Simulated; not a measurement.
**K2TiF6 (P-3m1):H_i (bond centre, by F), thermodynamic levels from a 54-atom cell**

Wanted: the transition levels of a hydrogen interstitial in K2TiF6 (P-3m1), from a cell of 54 host atoms with 1 H put in.

Main program and level: unnamed code; place-levels on PBEsol runs: charge-transition levels and formation energies with image-charge correction and potential alignment at the atomic sites.

This is a report of a sequence of runs, with most program output left out.

In doubt: warnings of the run leave room for a lower electronic state (in some of the runs), so energies may not be the lowest and differences between runs may mislead.

### 1. The structure

The cell holds 55 atoms: 12 K, 6 Ti, 36 F and 1 H. Cell: a = 9.892 Å, b = 9.892 Å, c = 9.271 Å, α = 90.0°, β = 90.0°, γ = 120.0°. It derives from K2TiF6 (space group P-3m1). Nearest the centre at fractional (0.667, 0.413, 0.443): H55 at 0.00 Å, F15 at 0.93 Å, Ti36 at 0.94 Å, F48 at 2.07 Å, F50 at 2.07 Å, F12 at 2.12 Å, F17 at 2.12 Å, F54 at 2.82 Å.

Structure file:

```xyz
55
Lattice="8.5671 4.9462 0.0000 -8.5671 4.9462 0.0000 0.0000 0.0000 9.2708" Properties=species:S:1:pos:R:3 pbc="T T T"
K    -5.7114    3.2975    3.2439
K     0.0000    3.2975    3.2439
K     5.7114    3.2975    3.2439
K    -2.8557    1.6487    1.3915
K     2.8557    1.6487    1.3915
K     0.0000    6.5950    1.3915
Ti    0.0000    0.0000    0.0000
Ti   -2.8557    4.9462    0.0000
Ti    2.8557    4.9462    0.0000
F     1.3456    0.7769    3.5904
F    -1.5101    5.7231    3.5904
F     4.2013    5.7231    3.5904
F    -1.3456    0.7769    3.5904
F    -4.2013    5.7231    3.5904
F     1.5101    5.7231    3.5904
F    -2.8557    3.3924    3.5904
F     2.8557    3.3924    3.5904
F     0.0000    8.3386    3.5904
F     0.0000    1.5538    1.0450
F    -2.8557    6.5000    1.0450
F     2.8557    6.5000    1.0450
F    -4.2013    4.1693    1.0450
F     1.5101    4.1693    1.0450
F     7.2215    4.1693    1.0450
F    -7.2215    4.1693    1.0450
F    -1.5101    4.1693    1.0450
F     4.2013    4.1693    1.0450
K    -5.7114    3.2975    7.8793
K     0.0000    3.2975    7.8793
K     5.7114    3.2975    7.8793
K    -2.8557    1.6487    6.0269
K     2.8557    1.6487    6.0269
K     0.0000    6.5950    6.0269
Ti    0.0000    0.0000    4.6354
Ti   -2.8557    4.9462    4.6354
Ti    2.8557    4.9462    4.6354
F     1.3456    0.7769    8.2258
F    -1.5101    5.7231    8.2258
F     4.2013    5.7231    8.2258
F    -1.3456    0.7769    8.2258
F    -4.2013    5.7231    8.2258
F     1.5101    5.7231    8.2258
F    -2.8557    3.3924    8.2258
F     2.8557    3.3924    8.2258
F     0.0000    8.3386    8.2258
F     0.0000    1.5538    5.6804
F    -2.8557    6.5000    5.6804
F     2.8557    6.5000    5.6804
F    -4.2013    4.1693    5.6804
F     1.5101    4.1693    5.6804
F     7.2215    4.1693    5.6804
F    -7.2215    4.1693    5.6804
F    -1.5101    4.1693    5.6804
F     4.2013    4.1693    5.6804
H     2.1771    5.3380    4.1077
```

Screening for the image-charge correction: ε∞ = (2.35, 2.35, 2.30), ε0 = (9.46, 9.46, 10.69), computed on the host (DFPT, PBEsol).

The cell's shortest repeat is 9.3 Å.

### 2. The runs of each charge state

Levels follow from differences of total energies between charge states, each relaxed by itself.

Each atom starts 0.03 Å or so off its site in a random direction: a symmetric start keeps its symmetry, and would miss off-centre moves and Jahn–Teller distortions. Forces are taken at the zone centre alone. The cell holds 1 electron more than the neutral one, with a uniform background that keeps it neutral on the whole.

One state's input; the others differ in charge, spin, start and seed, and in occupations where the table says so.

File qm1.relax_smeared/input.yaml:

```yaml
crystal:
  lattice:
    - [8.56710102, 4.94621808, 0.0]
    - [-8.56710102, 4.94621808, 0.0]
    - [0.0, 0.0, 4.63539744]
  atoms:
    - { symbol: K, position: [0.0, 0.66666667, 0.69981207] }
    - { symbol: K, position: [0.33333333, 0.33333333, 0.69981207] }
    - { symbol: K, position: [0.66666667, 0.0, 0.69981207] }
    - { symbol: K, position: [0.0, 0.33333333, 0.30018793] }
    - { symbol: K, position: [0.33333333, 0.0, 0.30018793] }
    - { symbol: K, position: [0.66666667, 0.66666667, 0.30018793] }
    - { symbol: Ti, position: [0.0, 0.0, 0.0] }
    - { symbol: Ti, position: [0.33333333, 0.66666667, 0.0] }
[... 15 atom lines left out ...]
    - { symbol: F, position: [0.84292876, 0.0, 0.22544587] }
    - { symbol: F, position: [0.0, 0.84292876, 0.22544587] }
    - { symbol: F, position: [0.33333333, 0.50959543, 0.22544587] }
    - { symbol: F, position: [0.66666667, 0.17626209, 0.22544587] }
  supercell: [1, 1, 2]
  defects:
    - { interstitial: { symbol: H, position: [0.666667, 0.412543, 0.443075] } }
total_charge: -1
basis:
  ecutwfc: 420
  xc_grid: 2
hamiltonian:
  xc: pbesol
kpoints:
  mp_grid: { grid: [1, 1, 1] }
scf:
  occupations: { method: fermi_dirac, width: 0.01 }
  max_iter: 100
output:
  forces: true
  charged_corrections: { epsilon: [2.35, 2.35, 2.3], static_epsilon: [9.46, 9.46, 10.69] }
relax:
  f_tol: 0.01
  max_steps: 80
  random_displacement: { amplitude: 0.03, seed: 8077 }
checkpoint:
  write: "../qm1.relax_smeared.run"
  compress: false
  write_wavefunctions: true
  write_every: 100000
```

Launch:

```sh
$ dft run input.yaml --threads 4 --pin off --max-ram 6594MiB --backend cpu --events-out ev --progress --plain --runs-dir out
```

The run of this state that the levels use, under PBEsol:

File qm1.point/input.yaml:

```yaml
crystal:
  checkpoint: "../qm1.relax_smeared.run"
  host: checkpoint
total_charge: -1
basis:
  ecutwfc: 420
  xc_grid: 2
hamiltonian:
  xc: pbesol
kpoints:
  mp_grid: { grid: [1, 1, 1] }
scf:
  occupations: { method: fermi_dirac, width: 0.01 }
  max_iter: 100
output:
  forces: true
  eigenvalues: true
  charged_corrections:
    epsilon: [2.35, 2.35, 2.3]
    static_epsilon: [9.46, 9.46, 10.69]
    defect_position: [0.666667, 0.412543, 0.443075]
  eigenstates: { localisation: true }
  populations: true
  band_densities: [{ bands: [v1, v1] }, { bands: [c1, c1] }]
  write_density: true
  write_potential: true
  volumetric_format: npy
checkpoint:
  read: "../qm1.relax_smeared.run"
  write: "../qm1.point.run"
  compress: false
  write_wavefunctions: false
  write_every: 100000
```

Relaxations under PBEsol at the zone centre alone; times on 4 threads of Arm Neoverse V1, shared host:

```csv
charge,moment (μB),occupations,outcome,steps,largest displacement against the far atoms (Å),time
−1,0,fixed,not converged,-,-,27 s
−1,0,fermi-dirac,converged,25,1.90,6.7 min
0,1,fixed,converged,22,1.20,7.5 min
+1,0,fixed,converged,16,1.88,75 s
```

Single points under PBEsol at the zone centre alone; times on 4 threads of Arm Neoverse V1, shared host:

```csv
charge,moment (μB),occupations,outcome,time
−1,0,fermi-dirac,converged,5.5 s
0,1,fermi-dirac,converged,27 s
+1,0,fermi-dirac,converged,5 s
```

Distances (Å) from H55 to the nearest atoms after relaxation with PBEsol:

```csv
charge,moment (μB),1.,2.,3.,4.,5.,6.
−1,0,F 1.14,F 1.14,F 2.44,F 2.45,Ti 2.70,Ti 2.71
0,1,F 1.11,F 1.20,Ti 2.13,F 2.51,F 2.62,K 2.65
+1,0,F 1.14,F 1.14,F 2.42,F 2.42,Ti 2.71,Ti 2.71
```

### 3. place-levels, PBEsol

A charged cell interacts with its images and the background, and its potential has another zero than the host's. place-levels removes the first by a point-charge model, screened by the static dielectric constant since the ions have relaxed around the charge, and the second by comparing potentials at atoms far from the defect.

The host is a run of the defect-free crystal in the same cutoffs, grids and k-points, so that basis and sampling errors cancel in part in the differences. The host is run in a cell of 27 atoms on a matching mesh. Its band edges are searched through the zone by a band path, so the gap is smaller than, or equal to, that on the mesh. Chemical potentials are energies per atom of H (H2 molecule), run with the same functional and cutoff.

File levels.point.yaml:

```yaml
host:
  run: host.point.run
states: [qm1.point.run, q0_M1.point.run, qp1.point.run]
geometry_from:
  qm1.point.run: qm1.relax_smeared.run
  q0_M1.point.run: q0_M1.relax.run
  qp1.point.run: qp1.relax.run
  host.point.run: host.relax.run
chemical_potentials:
  H:
    energy: -15.609288
    dataset: "<sha256 of the dataset>"
```

Launch:

```sh
$ dft place-levels levels.point.yaml -- --threads 4 --pin off --max-ram 6594MiB
```

It took 0.2 s on 4 threads of Arm Neoverse V1, shared host.

Under PBEsol the gap is 5.00 eV, (+1/0) 5.37 (outside the gap), (0/−1) 4.63 eV; the steps are inverted, so the lowest state changes at (+1/−1) 5.00 eV.

Levels between the charges placed, in eV above the valence top:

```csv
,gap (eV),(+1/0),(0/−1)
PBEsol,5.00,5.37,4.63
```

Corrections by state:

```csv
charge,moment (μB),image terms and alignment (eV),band filling (eV),ε used,"over the lowest of its charge, as the program ranks them, band filling apart (eV)"
+1,0.0,0.295,-,"principal values (9.46, 9.46, 10.69)",0.000
0,1.0,0.000,-,-,0.000
−1,0.0,-0.156,-,"principal values (9.46, 9.46, 10.69)",0.000
```

From the program's caveats on the states, each cut to its opening words:

- charge +1, −1: how wide its charge is, is not read beside other atoms or cores, and a band state would take no correction
- charge +1, 0 (1 μB), −1: its only k-point is the zone centre, where a defect's energies can be off by tenths of an eV or more
- charge 0 (1 μB): its displacements don't fall off away from the defect: farther atoms stand 0.048 Å off the host's places
- charge 0 (1 μB): flagged: stability check not made

Chemical potentials of the elements' reference phases, run alike. Formation energy by charge state (elemental references; gap 5.00 eV):

```csv
charge,at valence top (eV),at conduction bottom (eV),correction included (eV)
+1,-3.43,1.58,0.30
0,1.95,1.95,0.00
−1,6.57,1.57,-0.16
```

| Fermi level (eV) | lowest formation energy (eV) |
| --- | --- |
| 0.00 | -3.43 |
| 0.45 | -2.97 |
| 0.91 | -2.52 |
| 1.36 | -2.06 |
| 1.82 | -1.61 |
| 2.27 | -1.16 |
| 2.73 | -0.70 |
| 3.19 | -0.24 |
| 3.64 | 0.21 |
| 4.10 | 0.67 |
| 4.55 | 1.12 |
| 5.00 | 1.57 |

### 4. Levels against the band edges, r2SCAN

r2SCAN on the same structure is run to see how far the result rests on the functional, though not on the errors that semilocal functionals share.

File qm1.r2scan/input.yaml:

```yaml
crystal:
  checkpoint: "../qm1.relax_smeared.run"
  host: checkpoint
total_charge: -1
basis:
  ecutwfc: 500
  xc_grid: 2
hamiltonian:
  xc: r2scan
kpoints:
  mp_grid: { grid: [1, 1, 1] }
scf:
  occupations: { method: fermi_dirac, width: 0.01 }
  max_iter: 100
output:
  forces: true
  eigenvalues: true
  charged_corrections:
    epsilon: [2.35, 2.35, 2.3]
    static_epsilon: [9.46, 9.46, 10.69]
    defect_position: [0.666667, 0.412543, 0.443075]
checkpoint:
  write: "../qm1.r2scan.run"
  compress: false
  write_wavefunctions: false
  write_every: 100000
```

Run time: 29 s. Hardware: 4 threads; peak memory 1.4 GiB; 1.9 min of CPU time.

File levels.r2scan.yaml:

```yaml
host:
  run: host.r2scan.run
states: [qm1.r2scan.run, q0_M1.r2scan.run, qp1.r2scan.run]
geometry_from:
  qm1.r2scan.run: qm1.relax_smeared.run
  q0_M1.r2scan.run: q0_M1.relax.run
  qp1.r2scan.run: qp1.relax.run
  host.r2scan.run: host.relax.run
chemical_potentials:
  H:
    energy: -15.945667
    dataset: "<sha256 of the dataset>"
```

Launch:

```sh
$ dft place-levels levels.r2scan.yaml -- --threads 4 --pin off --max-ram 6594MiB
```

Elapsed: 0.2 s, on 4 threads.

Under r2SCAN the gap is 5.49 eV, (+1/0) 5.67 (outside the gap), (0/−1) 5.24 eV; the steps are inverted, so the lowest state changes at (+1/−1) 5.45 eV; the stage before (PBEsol) gave a gap of 5.00 eV and levels within 0.61 eV of these.

### 5. Another choice

In this try the input is made faulty on purpose, to show what that does.

A choice is tested by changing it alone.

levels.try0.yaml is levels.point.yaml with these lines changed:

```diff
+epsilon: 1.0001
+static_epsilon: 1.0001
```

Launch:

```sh
$ dft place-levels levels.try0.yaml -- --threads 4 --pin off --max-ram 6594MiB
```

Run time: 0.19 s. Hardware: 4 threads of Arm Neoverse V1, shared host.

The change: no screening of the image charge.

Levels in eV above the valence top; the changed ones are not the defect's:

```csv
,gap (eV),(+1/0),(0/−1)
changed,5.00,4.05,5.00
as set up,5.00,5.37,4.63
```

The largest shift is 1.32 eV, band-filling terms included.

### 6. The ladder

Levels between neighbouring charges, in eV above each run's own valence top:

```csv
,gap (eV),(+1/0),(0/−1),CPU time a state at this stage (restarts are quicker than cold starts)
"PBEsol, zone centre alone",5.00,5.37,4.63,47 s
"r2SCAN on PBEsol structures, zone centre alone",5.49,5.67,5.24,2.7 min
```

### 7. Outcome

| Property | Result |
| --- | --- |
| gap of the host | 5.00 eV (PBEsol) |
| level (plus 1/0) | 5.37 eV above the valence top, past the conduction bottom, not a change between lowest states |
| level (0/minus 1) | 4.63 eV above the valence top, not a change between lowest states |
| lowest of the charges placed, just above the valence top (0.02 eV) | +1 |
| lowest of the charges placed, just below the conduction bottom (0.02 eV) | +1 |
| lowest formation energy at mid-gap of the charges run, elemental references | -0.93 eV |

Of the charges placed (−1, 0 and +1), +1 is the lowest from 0.02 eV above the valence top to 0.02 eV below the conduction bottom, a gap of 5.00 eV. Charges above +1 were not placed, so these runs say nothing of levels that involve them. States placed: +1 at 0 μB; 0 at 1 μB; −1 at 0 μB. Other spin states or structures, where not listed, weren't placed. At charge −1, 0 and +1 the atom put in ends up to 1.9 Å from its starting place, so the name tells the start alone and the levels can join different sites. H is taken at its element; compounds, which aren't counted here, bound the chemical potentials and would shift these formation energies. Keep in mind: sampling at the zone centre alone can move energies of charged and open-shell states by tenths of an eV or more in cells of this size; PBEsol makes the gap too small and tends to spread out bound carriers; where a gas molecule sets a chemical potential or the host's formation energy, its binding is uncorrected.

[Logs are printed without paths, hosts, clocks, repeated set-up lines and the standing remarks that a program may print on its own settings, such as how far it seeks lower states.]

[Hosts, paths, dates, database ids (printed as entryN), source tags and the programs' standing remarks are cut or masked in the printed files.]

[Where a table of states has a column of steps, it counts the stored structures, which are thinned; the runs took as many ionic steps or more.]

[A defect's name tells the site on which it was built; relaxed atoms can leave that site.]

[For some hosts the program warned that the k-mesh of the response run may be too coarse for force constants and the static dielectric constant; such warnings are not shown here.]
